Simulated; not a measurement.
# Bands by layer and vacuum level of monolayer HoBrO, part 4 of 5

Aim: the bands that angle-resolved photoemission would see on monolayer HoBrO, and the vacuum level. Spin–orbit coupling is left out of the bands unless a step names it.

DFT, LDA+U, plane-wave PAW, default files, scalar-relativistic.

So far, gap on the k-mesh (eV): step 2 (the crystal that the slab is cut from) 2.95.

In doubt: a part-filled 4f shell, where there is one, can sit in one of many states, so energies may not be the lowest and differences between runs may mislead; derivatives with an open 4f shell can jump between states, which bears on forces and vibrations.

## (4) Bands by layer (continued)

Maxima picked by a test of local sharpness, so broad peaks and shoulders can be missing; peaks within 0.45 eV of a curve's cut are left out. Valence peaks, by row, the first 40 of 51 rows:

| photon energy (eV) | binding energy (eV) | height (% of the maximum within 13 eV) | main shell | its share (%) |
| --- | --- | --- | --- | --- |
| 21.2 | 6.077 | 9.624 | Ho 4f | 76.01 |
| 21.2 | 5.327 | 8.069 | Ho 4f | 70.26 |
| 21.2 | 3.277 | 48.74 | O 2p | 59.81 |
| 21.2 | 2.677 | 58.89 | O 2p | 45.05 |
| 21.2 | 1.777 | 54.38 | Br 4p | 63.28 |
| 21.2 | 1.177 | 74.5 | Br 4p | 53.11 |
| 21.2 | 0.5767 | 100 | Br 4p | 63.82 |
| 60 | 22.58 | 10.33 | Ho 5p | 85.06 |
| 60 | 21.73 | 31.67 | Ho 5p | 90.86 |
| 60 | 20.58 | 22.54 | Ho 5p | 93.89 |
| 60 | 15.23 | 10.55 | O 2s | 89.37 |
| 60 | 13.18 | 7.737 | Br 4s | 78.48 |
| 60 | 6.077 | 100 | Ho 4f | 98.42 |
| 60 | 5.327 | 77.77 | Ho 4f | 98.06 |
| 60 | 3.027 | 61.69 | Ho 4f | 64.76 |
| 60 | 1.877 | 18.47 | O 2p | 72.07 |
| 60 | 1.227 | 29.86 | O 2p | 81.38 |
| 60 | 0.5767 | 33.44 | O 2p | 80.46 |
| 1487 | 22.58 | 8.537 | Ho 5p | 93.7 |
| 1487 | 21.73 | 26.9 | Ho 5p | 97.36 |
| 1487 | 20.58 | 19.37 | Ho 5p | 99.42 |
| 1487 | 15.23 | 4.206 | O 2s | 80.48 |
| 1487 | 13.18 | 11.71 | Br 4s | 91.64 |
| 1487 | 6.077 | 100 | Ho 4f | 99.87 |
| 1487 | 5.327 | 77.5 | Ho 4f | 99.86 |
| 1487 | 3.027 | 42.96 | Ho 4f | 94.35 |
| 1487 | 1.827 | 6.6 | Br 4p | 58.98 |
| 1487 | 1.177 | 7.339 | Br 4p | 63.35 |
| 1487 | 0.6267 | 9.715 | Br 4p | 77.92 |
| 2984 | 22.58 | 29.16 | Ho 5p | 96.43 |
| 2984 | 21.73 | 93.45 | Ho 5p | 98.52 |
| 2984 | 20.58 | 67.93 | Ho 5p | 99.66 |
| 2984 | 15.23 | 7.869 | O 2s | 78.56 |
| 2984 | 13.18 | 36.78 | Br 4s | 94.17 |
| 2984 | 6.077 | 100 | Ho 4f | 99.72 |
| 2984 | 5.327 | 77.52 | Ho 4f | 99.69 |
| 2984 | 3.027 | 45.92 | Ho 4f | 88.14 |
| 2984 | 1.777 | 12.92 | Br 4p | 74.1 |
| 2984 | 1.177 | 14.42 | Br 4p | 76.34 |
| 2984 | 0.6267 | 20.56 | Br 4p | 87.19 |

The planar mean, electrostatic potential oscillates, so the rows of the table below give means over windows of 1.43 Å about each position, cut where the curve ends. Its maxima inside the range that stand out by 2 % of the span (Å: eV): 8.3: -3.19, 9.7: -5.40, 10.8: -5.40, 12.3: -3.19. Its minima: 7.7: -6.93, 9.1: -7.62, 10.3: -7.04, 11.4: -7.62, 12.8: -6.93.

From the valence-band maximum. Planar mean, electrostatic potential against z; means over each step:

z (Å), planar mean, electrostatic potential (eV) and a bar from the least value:
```
     0.71       7.26 ##############################
     2.15       7.26 ##############################
     3.58       7.26 ##############################
     5.01       7.23 ##############################
     6.44       4.79 #########################
     7.87      -5.00 ###
     9.30      -6.33 
    10.73      -6.46 
    12.16      -5.35 ##
    13.59       0.24 ###############
    15.02       7.11 ##############################
    16.45       7.25 ##############################
    17.88       7.26 ##############################
    19.31       7.26 ##############################
```

The intensity has structure finer than the step of the table below, so its rows give means over 2 eV, whole bins alone (the curve runs from -24.5 to 1.40 eV). Peaks (eV: height): Br K-beta valence -1.1: 100.0; Br K-beta valence, E along x -1.4: 97.3; Br K-beta valence, E along y -1.4: 97.3; Br K-beta valence, E along z -0.8: 113; Br L3-N1 -13.2: 99.9.

Shapes are the site's partial DOS without matrix elements, which overweights lines from ligand s bands. The intensity by emission energy less the core level's binding energy, zero at the valence-band maximum; means over each step; 7 of 9 lines; values in % of the unpolarised maximum:

| emission energy less the core level's binding energy (eV) | Br K-beta valence | Br K-beta valence, E along x | Br K-beta valence, E along y | Br K-beta valence, E along z | Br L3-N1 | O K | O K, E along x |
| --- | --- | --- | --- | --- | --- | --- | --- |
| -22 | 0.785 | 0.823 | 0.823 | 0.708 | 0.562 | 1.95 | 2.16 |
| -20 | 0.808 | 0.838 | 0.838 | 0.748 | 0.784 | 1.35 | 1.41 |
| -18 | 0.843 | 0.853 | 0.853 | 0.824 | 1.46 | 0.0507 | 0.0517 |
| -16 | 1.06 | 1.07 | 1.07 | 1.05 | 4.67 | 0.0814 | 0.0768 |
| -14 | 1.43 | 1.45 | 1.45 | 1.40 | 47.2 | 0.0964 | 0.0872 |
| -12 | 1.99 | 2.02 | 2.02 | 1.94 | 29.9 | 0.0904 | 0.0902 |
| -10 | 3.02 | 3.07 | 3.07 | 2.92 | 3.42 | 0.137 | 0.138 |
| -8 | 5.27 | 5.40 | 5.40 | 5.01 | 1.28 | 0.282 | 0.284 |
| -6 | 11.6 | 12.0 | 12.0 | 10.8 | 0.858 | 2.85 | 2.92 |
| -4 | 35.7 | 38.1 | 38.1 | 30.7 | 1.54 | 40.3 | 40.5 |
| -2 | 84.8 | 87.5 | 87.5 | 79.5 | 1.63 | 67.0 | 65.5 |
| 0 | 70.3 | 63.3 | 63.3 | 84.4 | 0.647 | 42.1 | 43.3 |

Sums over each group's atoms; left-over states aren't shared out by site. Site centres, by row:

| group | element | shell | occupied states | centre of occupied part (eV) | centre up to the window's top (eV) |
| --- | --- | --- | --- | --- | --- |
| layer 1 | Br | 4s | 1.73 | -12.84 | -12.66 |
| layer 1 | Br | 4p | 5.292 | -1.492 | -1.462 |
| layer 2 | Ho | 6s | 0.3756 | -9.065 | -5.823 |
| layer 2 | Ho | 5p | 5.545 | -21.43 | -21.43 |
| layer 2 | Ho | 6p | 0.4163 | -11.39 | -11.33 |
| layer 2 | Ho | 5d | 1.999 | -6.401 | -3.766 |
| layer 2 | Ho | 4f | 10.05 | -4.891 | -2.555 |
| layer 3 | O | 2s | 3.196 | -15.68 | -15.56 |
| layer 3 | O | 2p | 9.776 | -2.461 | -2.367 |
| inner group | Ho | 6s | 0.3756 | -9.065 | -5.823 |
| inner group | Ho | 5p | 5.545 | -21.43 | -21.43 |
| inner group | Ho | 6p | 0.4163 | -11.39 | -11.33 |
| inner group | Ho | 5d | 1.999 | -6.401 | -3.766 |
| inner group | Ho | 4f | 10.05 | -4.891 | -2.555 |
| other layers | Br | 4s | 1.73 | -12.84 | -12.66 |
| other layers | Br | 4p | 5.292 | -1.492 | -1.462 |

Recipe: projected DOS times atomic cross section and asymmetry factor (unpolarised light, 45° from the beam), occupied states only, Fermi edge at 77 K, a Lorentzian width of 0.1 eV growing by 0 eV per eV of binding energy, and a resolution of 0.2 eV. Each atom is damped by exp[−depth/(λ cos θ)], θ = 0° from the normal, λ from the universal curve. Curves are cut 10 eV under the photon energy, above any shell that the free atom's threshold puts out of reach, or at the lower edge of the window: 11.2 eV at 21.2 eV, 24.5 eV at 60 eV, 24.5 eV at 1486.7 eV, 24.5 eV at 2984.3 eV and 24.5 eV at 5414.7 eV. Matrix elements of the solid and inelastic losses aren't modelled, nor non-dipole terms, which matter above 3 keV.

Share of each shell in the spectrum's area (%), by photon energy:

| shell | 21.2 eV | 60 eV | 1486.7 eV | 2984.3 eV | 5414.7 eV |
| --- | --- | --- | --- | --- | --- |
| Br 4s | 0.0 | 1.3 | 3.3 | 6.5 | 9.7 |
| Br 4p | 46.0 | 3.1 | 7.5 | 10.8 | 11.2 |
| Ho 5p | 0.0 | 12.5 | 16.7 | 35.9 | 53.9 |
| Ho 5d | 10.3 | 2.0 | 1.7 | 2.4 | 2.4 |
| Ho 4f | 3.6 | 45.3 | 67.8 | 41.2 | 20.0 |
| O 2s | 0.0 | 4.3 | 2.3 | 2.5 | 2.3 |
| O 2p | 40.0 | 31.4 | 0.6 | 0.3 | 0.2 |

Cross sections used, in Mb an electron:

| shell | 21.2 eV | 60 eV | 1486.7 eV | 2984.3 eV | 5414.7 eV |
| --- | --- | --- | --- | --- | --- |
| Br 4s | - | 0.093 | 0.0013 | 3.3e-4 | 9.5e-5 |
| Br 4p | 3.2 | 0.057 | 8.7e-4 | 1.6e-4 | 3.2e-5 |
| Ho 5p | - | 0.31 | 0.0019 | 5.4e-4 | 1.6e-4 |
| Ho 5d | 2.3 | 0.14 | 5.1e-4 | 9.7e-5 | 1.8e-5 |
| Ho 4f | 0.13 | 0.53 | 0.0038 | 3.1e-4 | 2.8e-5 |
| O 2s | - | 0.41 | 9.4e-4 | 1.4e-4 | 2.4e-5 |
| O 2p | 2.7 | 0.89 | 6.3e-5 | 4.7e-6 | 4.6e-7 |

Regions along c: top from 11.4 to 17.0 Å, middle from 9.2 to 11.4 Å. The top region's edge passes close to a layer, so the weights are only a guide.

States with weight above 0.08 nearest the zero at X of the zone, within the window kept, -6.2 to 6.3 eV (levels that the program groups as degenerate share a row):

| E (eV) | weight, total | weight, top | weight, middle | spin |
| --- | --- | --- | --- | --- |
| -2.59 | 2.00 | 0.39 | 1.21 | up |
| -2.58 | 2.00 | 0.38 | 1.23 | down |
| -2.53 | 2.00 | 0.20 | 1.61 | up |
| -2.27 | 2.00 | 0.33 | 1.33 | down |
| -1.13 | 2.00 | 0.28 | 1.43 | up |
| -1.09 | 2.00 | 0.35 | 1.30 | down |
| -0.93 | 2.00 | 0.83 | 0.35 | up |
| -0.91 | 2.00 | 0.79 | 0.42 | down |
| -0.38 | 2.00 | 0.92 | 0.17 | up |
| -0.36 | 2.00 | 0.91 | 0.19 | down |

The largest force component on a free atom is 0.173 eV/Å. The relaxation held a dispersion term that this run leaves out, so the two needn't agree; the term doesn't enter the levels.

The run (SCF, states at listed k-points, fields at the nuclei and DOS, LDA+U, spin-polarised, HoBrO, 6 atoms, k-mesh 8×8×1, cutoff 420 eV) took 75 s on 4 threads of Arm Neoverse V2, shared host.

[end of part 4 of 5]

[Logs are printed without paths, hosts, clocks, repeated set-up lines and the standing remarks that a program may print on its own settings, such as how far it seeks lower states.]

[Hosts, paths, dates, database ids (printed as entryN), source tags and the programs' standing remarks are cut or masked in the printed files.]

[Maps of the electrostatic potential energy from the program leave out the sawtooth potential of an applied field or a dipole correction, so their vacuum need not be flat; work functions include it.]
